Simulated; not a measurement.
# The substitutional impurity Si_O in CaO (Fm-3m) at charge 0, part 2 of 2

Wanted: the geometry of Si_O at charge 0 in CaO (Fm-3m), and the states that it brings. We take a cell of 54 host atoms with 1 O taken out and 1 Si put in.

Plane-wave PAW DFT, r2SCAN; relaxation and single points of a defect supercell.

So far: Starting point; Relaxing the atoms, r2SCAN.

## (3) Single point

Level of this step: plane-wave PAW DFT, r2SCAN; single point of a neutral defect supercell on the structure relaxed with r2SCAN; PAW set soft_1.

Defect states can disperse in a cell of this size, so the energy is taken again at a 2×2×2 shifted mesh, on the relaxed structure. This run also reports how far each state near the gap is spread.

The sampling is now a 2×2×2 shifted mesh.

File q0.point/input.yaml:

```yaml
crystal:
  checkpoint: "../q0.relax_smeared.run"
  host: checkpoint
basis:
  ecutwfc: 500
  xc_grid: 2
hamiltonian:
  xc: r2scan
  pseudopotentials: { kind: paw, paw: { folder: soft_1 } }
kpoints:
  mp_grid: { grid: [2, 2, 2], shift: [0.5, 0.5, 0.5] }
scf:
  occupations: { method: fermi_dirac, width: 0.01 }
  max_iter: 80
output:
  forces: true
  eigenvalues: true
  charged_corrections:
    epsilon: 3.85
    static_epsilon: 16.67
    defect_position: [0.5, 0.5, 0.5]
  eigenstates: { localisation: true }
  populations: true
  band_densities: [{ bands: [v1, v1] }, { bands: [c1, c1] }]
  write_density: true
  write_potential: true
  volumetric_format: npy
checkpoint:
  read: "../q0.relax_smeared.run"
  write: "../q0.point.run"
  compress: false
  write_wavefunctions: false
  write_every: 100000
```

Command:

```console
> dft run input.yaml --threads 4 --pin off --max-ram 15073MiB --backend cpu --events-out ev --progress --plain --runs-dir out
```

Numbers of over 12 decimals in the logs are rounded to 6 here.

What it wrote:

```text
[...]
crystal.checkpoint: the structure is that of <dir>, a `relax` run, at its step 6: its result, under r2scan at a charge of 0 e; 54 atoms read, 0 with a starting moment; crystal.structure_sha256 for this input is
[...]
Crystal: 54 atoms, lattice volume = 744.345 Å³
Basis set: ecut = 500 eV, 18883 PW (Γ), exchange–correlation on 150×150×150 points (8 copies of the dense FFT grid, shifted against one another)
Bands: 269, of which v1, the nominal top of the filled ones, is band 215 counted from 1 (214 counted from 0)
Symmetry: 1 space group operations
[...]
k-points: 4 of 8 (time reversal used)
[...]
Stability of the state it starts from, as read at its close in the unpolarized treatment: not read negative (Ritz values of 1 − χ₀K, real part plus size of imaginary part, from 1.1 to 1.4, by its mixing steps under no symmetry)
[...]
SCF iter  12: F=-64701.491901 eV  HF=-64701.491901 eV  |F-HF|=1.36e-9  |Δ(HF+E_count)|=   4.97e-9  Δρ=7.38e-7  dr2=4.99e-9  dr2_τ=1.56e-10  ethr=2.33e-11  ⟨swp⟩=6.5  Hψ=4794  notcnv=0
SCF 1 converged in 12 iterations: F = -64701.491901 eV  dr2 = 4.99e-9
[...]
SCF converged after 12 iterations
Free energy (F): -64701.491901 eV
[...]
Internal energy: -64701.470168 eV  (E = F + TS)
E sigma→0 (E₀):  -64701.481034 eV
Entropy (-TS):   -0.021733 eV (-0.402 meV/atom)
Fermi energy:    9.681169 eV
[...]
--- Forces (eV/Å), atoms counted from 1 ---
  atom   1  Ca    -0.00058207     0.00105449     0.00085081
  atom   2  O      0.00143325     0.00051167     0.00042443
  [... 21 atoms left out ...]
  atom  24  O      0.00104962     0.00600936    -0.00503263
  [... 3 atoms left out ...]
  atom  28  Si    -0.00227789    -0.00543896    -0.00113628
  atom  29  Ca     0.01750837     0.01898009    -0.03433911
  [... 3 atoms left out ...]
  atom  33  Ca     0.02128936    -0.03083516     0.01598161
  [... 1 atom left out ...]
  atom  35  Ca     0.03719119    -0.01722457    -0.01532883
  [... 4 atoms left out ...]
  atom  40  O     -0.00616822     0.00333041    -0.00040590
  [... 3 atoms left out ...]
  atom  44  O     -0.00991311     0.00040121     0.00857048
  atom  45  Ca    -0.03224267     0.01769429     0.01736910
  [... 1 atom left out ...]
  atom  47  Ca    -0.01685393     0.03280989    -0.01598581
  [... 3 atoms left out ...]
  atom  51  Ca    -0.01000095    -0.01432032     0.03610376
  [... 3 atoms left out ...]
  max |Σ_I F_I| component: 2.39e-2 eV/Å
--- Band table (eV) ---
[...]
[... further k-points left out ...]
--- Löwdin populations: 54 sites ---
  site symbol       q [e]
     0     Ca      8.3261
     1      O      7.3660
  [... 21 atoms left out ...]
    23      O      7.3519
  [... 3 atoms left out ...]
    27     Si      5.5147
    28     Ca      8.3259
  [... 3 atoms left out ...]
    32     Ca      8.3261
  [... 1 atom left out ...]
    34     Ca      8.3260
  [... 4 atoms left out ...]
    39      O      7.3520
  [... 3 atoms left out ...]
    43      O      7.3519
    44     Ca      8.3260
  [... 1 atom left out ...]
    46     Ca      8.3260
  [... 3 atoms left out ...]
    50     Ca      8.3259
  [... 3 atoms left out ...]
  spilling = 0.018859 (of n_electrons = 430.000000)
--- Band densities, each state counted as filled ---
  window                                       electrons  max residual (eV)  cut levels
  bands: [v1, v1]                               2.000000             1.5e-7           1
  bands: [c1, c1]                               2.000000             1.5e-7           1
```

It took 1.8 min on 4 threads of Arm Neoverse V2, shared host; peak memory 4.7 GiB.

Under r2SCAN at a 2×2×2 shifted mesh the largest force component on this structure is 0.04 eV/Å.

From eigenstates.tsv, first k-point; energies on the run's zero. The participation number counts the atoms that a state is spread over, of 54; bands count from 0.

```
spin  band  energy (eV)  occupation  participation  largest share on  share
both   208        7.156        2.00           21.0               O52   0.08
both   209        7.156        2.00           20.9               O54   0.08
both   210        7.283        2.00           23.0               O36   0.06
both   211        7.397        2.00           21.9                O8   0.06
both   212        7.397        2.00           21.9               O52   0.06
both   213        9.664        1.69            3.4              Si28   0.52
both   214        9.720        0.04            3.4              Si28   0.53
both   215        9.720        0.04            3.4              Si28   0.53
both   216       12.138        0.00           46.0              Ca29   0.03
both   217       12.138        0.00           46.0              Ca47   0.03
both   218       12.242        0.00           44.1              Si28   0.04
```

Valence electrons by atom (Löwdin), nearest atoms first, with the excess over far atoms of the same element, which can also hold differences between inequivalent host sites (the log counts sites from 0):

```
atom  distance from the centre (Å)  electrons  excess
Si28                          0.00      5.515       -
Ca45                          2.61      8.326  -0.007
Ca47                          2.61      8.326  -0.007
Ca29                          2.62      8.326  -0.007
Ca51                          2.62      8.326  -0.007
Ca35                          2.62      8.326  -0.007
Ca33                          2.62      8.326  -0.007
 O40                          3.43      7.352  -0.015
```

Electrostatic potential energy in the ac plane at fractional y = 0.500, through the centre, with atoms of O and Si within 0.45 Å of it. With pseudopotentials it is smooth inside the atoms' cores, unlike the true potential.

Ten even steps from '0' (-29 eV) to '9' (13 eV), each cell a mean:
```
99999999999999999999999999999
99988999999998899999999899999
99821489999971159999995237999
99820049999981005999995001799
99972028999996203999998400599
99998679999999867999999975799
99999999999999999999999999999
99999999999999999999999999999
99999999999988999999999999999
99989999999865689999999899999
99832599999721137999996237999
99820049999832632799996101699
99961028999972331589999500499
99998569999997422689999975799
99999999999999877899999999999
99999999999999999999999999999
99999999999999999999999999999
99999999999999999999999999999
99832589999973479999996348999
99930039999971016999996001799
99972017999994003999998400499
99998668999999645999999964699
99999999999999999999999999999
99999999999999999999999999999
```
Columns run along a (10.2 Å; values clipped at the 3rd and 97th percentile), rows up along c (10.2 Å). Atoms in or near the plane, at fractional coordinates: O at (0.17, 0.17), O at (0.16, 0.50), O at (0.16, 0.84), O at (0.50, 0.16), Si at (0.50, 0.50), O at (0.50, 0.84), O at (0.84, 0.16), O at (0.84, 0.50), O at (0.83, 0.83).

Valence density in the ac plane at fractional y = 0.500, through the centre, with atoms of O and Si within 0.45 Å of it. It is the smooth field of the valence electrons, not physical close to the nuclei.

Values in e/Å³, 13 rows by 16 columns, each cell a mean:
```
0.1 0.4 0.4 0.1 0.1 0.1 0.3 0.4 0.2 0.1 0.1 0.2 0.4 0.2 0.1 0.1
0.2 1.3 4.3 1.6 0.2 0.1 0.6 3.5 3.2 0.4 0.1 0.3 2.1 3.8 0.8 0.1
0.1 0.5 3.2 3.0 0.4 0.1 0.2 1.7 3.9 1.1 0.1 0.1 1.0 4.2 2.1 0.2
0.1 0.1 0.2 0.4 0.2 0.1 0.1 0.1 0.3 0.3 0.1 0.1 0.1 0.3 0.4 0.2
0.1 0.2 0.1 0.1 0.1 0.1 0.2 0.2 0.2 0.1 0.1 0.1 0.2 0.1 0.1 0.1
0.2 1.1 2.1 0.6 0.1 0.2 0.4 0.4 0.4 0.2 0.1 0.2 1.3 2.0 0.4 0.1
0.1 1.0 5.2 3.2 0.3 0.1 0.3 0.3 0.2 0.4 0.2 0.1 1.4 5.6 2.5 0.2
0.1 0.1 0.7 1.1 0.3 0.1 0.1 0.3 0.4 0.4 0.2 0.1 0.2 0.8 1.0 0.3
0.1 0.1 0.1 0.1 0.1 0.1 0.1 0.1 0.2 0.2 0.1 0.1 0.1 0.1 0.1 0.1
0.1 0.6 0.9 0.3 0.1 0.1 0.3 0.7 0.3 0.1 0.1 0.2 0.6 0.6 0.2 0.1
0.1 1.1 5.2 2.9 0.3 0.1 0.5 3.8 4.1 0.6 0.1 0.2 2.0 5.3 1.6 0.2
0.1 0.2 1.6 2.3 0.5 0.1 0.1 1.1 3.0 1.0 0.1 0.1 0.4 2.4 1.9 0.3
0.1 0.1 0.1 0.2 0.2 0.1 0.1 0.1 0.2 0.2 0.1 0.1 0.1 0.1 0.2 0.1
```
Columns run along a (10.2 Å), rows up along c (10.2 Å). Atoms in or near the plane, at fractional coordinates: O at (0.17, 0.17), O at (0.16, 0.50), O at (0.16, 0.84), O at (0.50, 0.16), Si at (0.50, 0.50), O at (0.50, 0.84), O at (0.84, 0.16), O at (0.84, 0.50), O at (0.83, 0.83).

From the caveats of place-levels on the r2SCAN run of this state at a 2×2×2 shifted mesh, each cut to its opening words:

- charge 0: its alignment with the host at atomic sites is doubtful: the cell is too small to show whether the defect's potential has decayed: take a larger one

## (4) Summary of results

| Property | Result |
| --- | --- |
| charge | 0 |
| total moment | none, the run has no spin polarisation |
| energy over the lowest state of this charge, uncorrected | 0.77 eV |
| energy gained in the first finished relaxation of this state as set up | 3.39 eV, from the randomly displaced start |
| largest displacement from the ideal sites | 0.22 Å |
| neighbours of Si28 | Ca 2.62, Ca 2.62, Ca 2.62, Ca 2.62, Ca 2.62, Ca 2.62 Å |
| move of Si28 off its site | 0.00 Å |
| states at the filling edge | filled in part |

At charge 0 the cell relaxes by 3.39 eV from its start (a figure that depends in part on that start) in its first finished relaxation; after the last one (r2SCAN) atoms stand up to 0.22 Å from the ideal sites. place-levels (r2SCAN) holds charge 0 at 2 μB (lowest) and 0 μB (0.77 eV over the lowest), and puts (0/−1) at 2.94 eV above the valence top, with a gap of 4.20 eV. Another run of this charge, with another spin or start, lies 0.77 eV lower under r2SCAN at a 2×2×2 shifted mesh, so this is not the ground state. The energy fell by 3.389 eV from the randomly displaced start; against the sites as typed, Ca47 ends farthest off, by 0.22 Å, once the mean shift is taken out. Under r2SCAN at a 2×2×2 shifted mesh, some levels at the filling edge are filled in part, under a smearing of 0.01 eV. Fixed occupations did not converge here, and a width of 0.01 eV did. What this leaves open: r2SCAN makes the gap too small and tends to spread out bound carriers.

[Logs are printed without paths, hosts, clocks, repeated set-up lines and the standing remarks that a program may print on its own settings, such as how far it seeks lower states.]

[Hosts, paths, dates, database ids (printed as entryN), source tags and the programs' standing remarks are cut or masked in the printed files.]

[A defect's name tells the site on which it was built; relaxed atoms can leave that site.]

[For some hosts the program warned that the k-mesh of the response run may be too coarse for force constants and the static dielectric constant; such warnings are not shown here.]
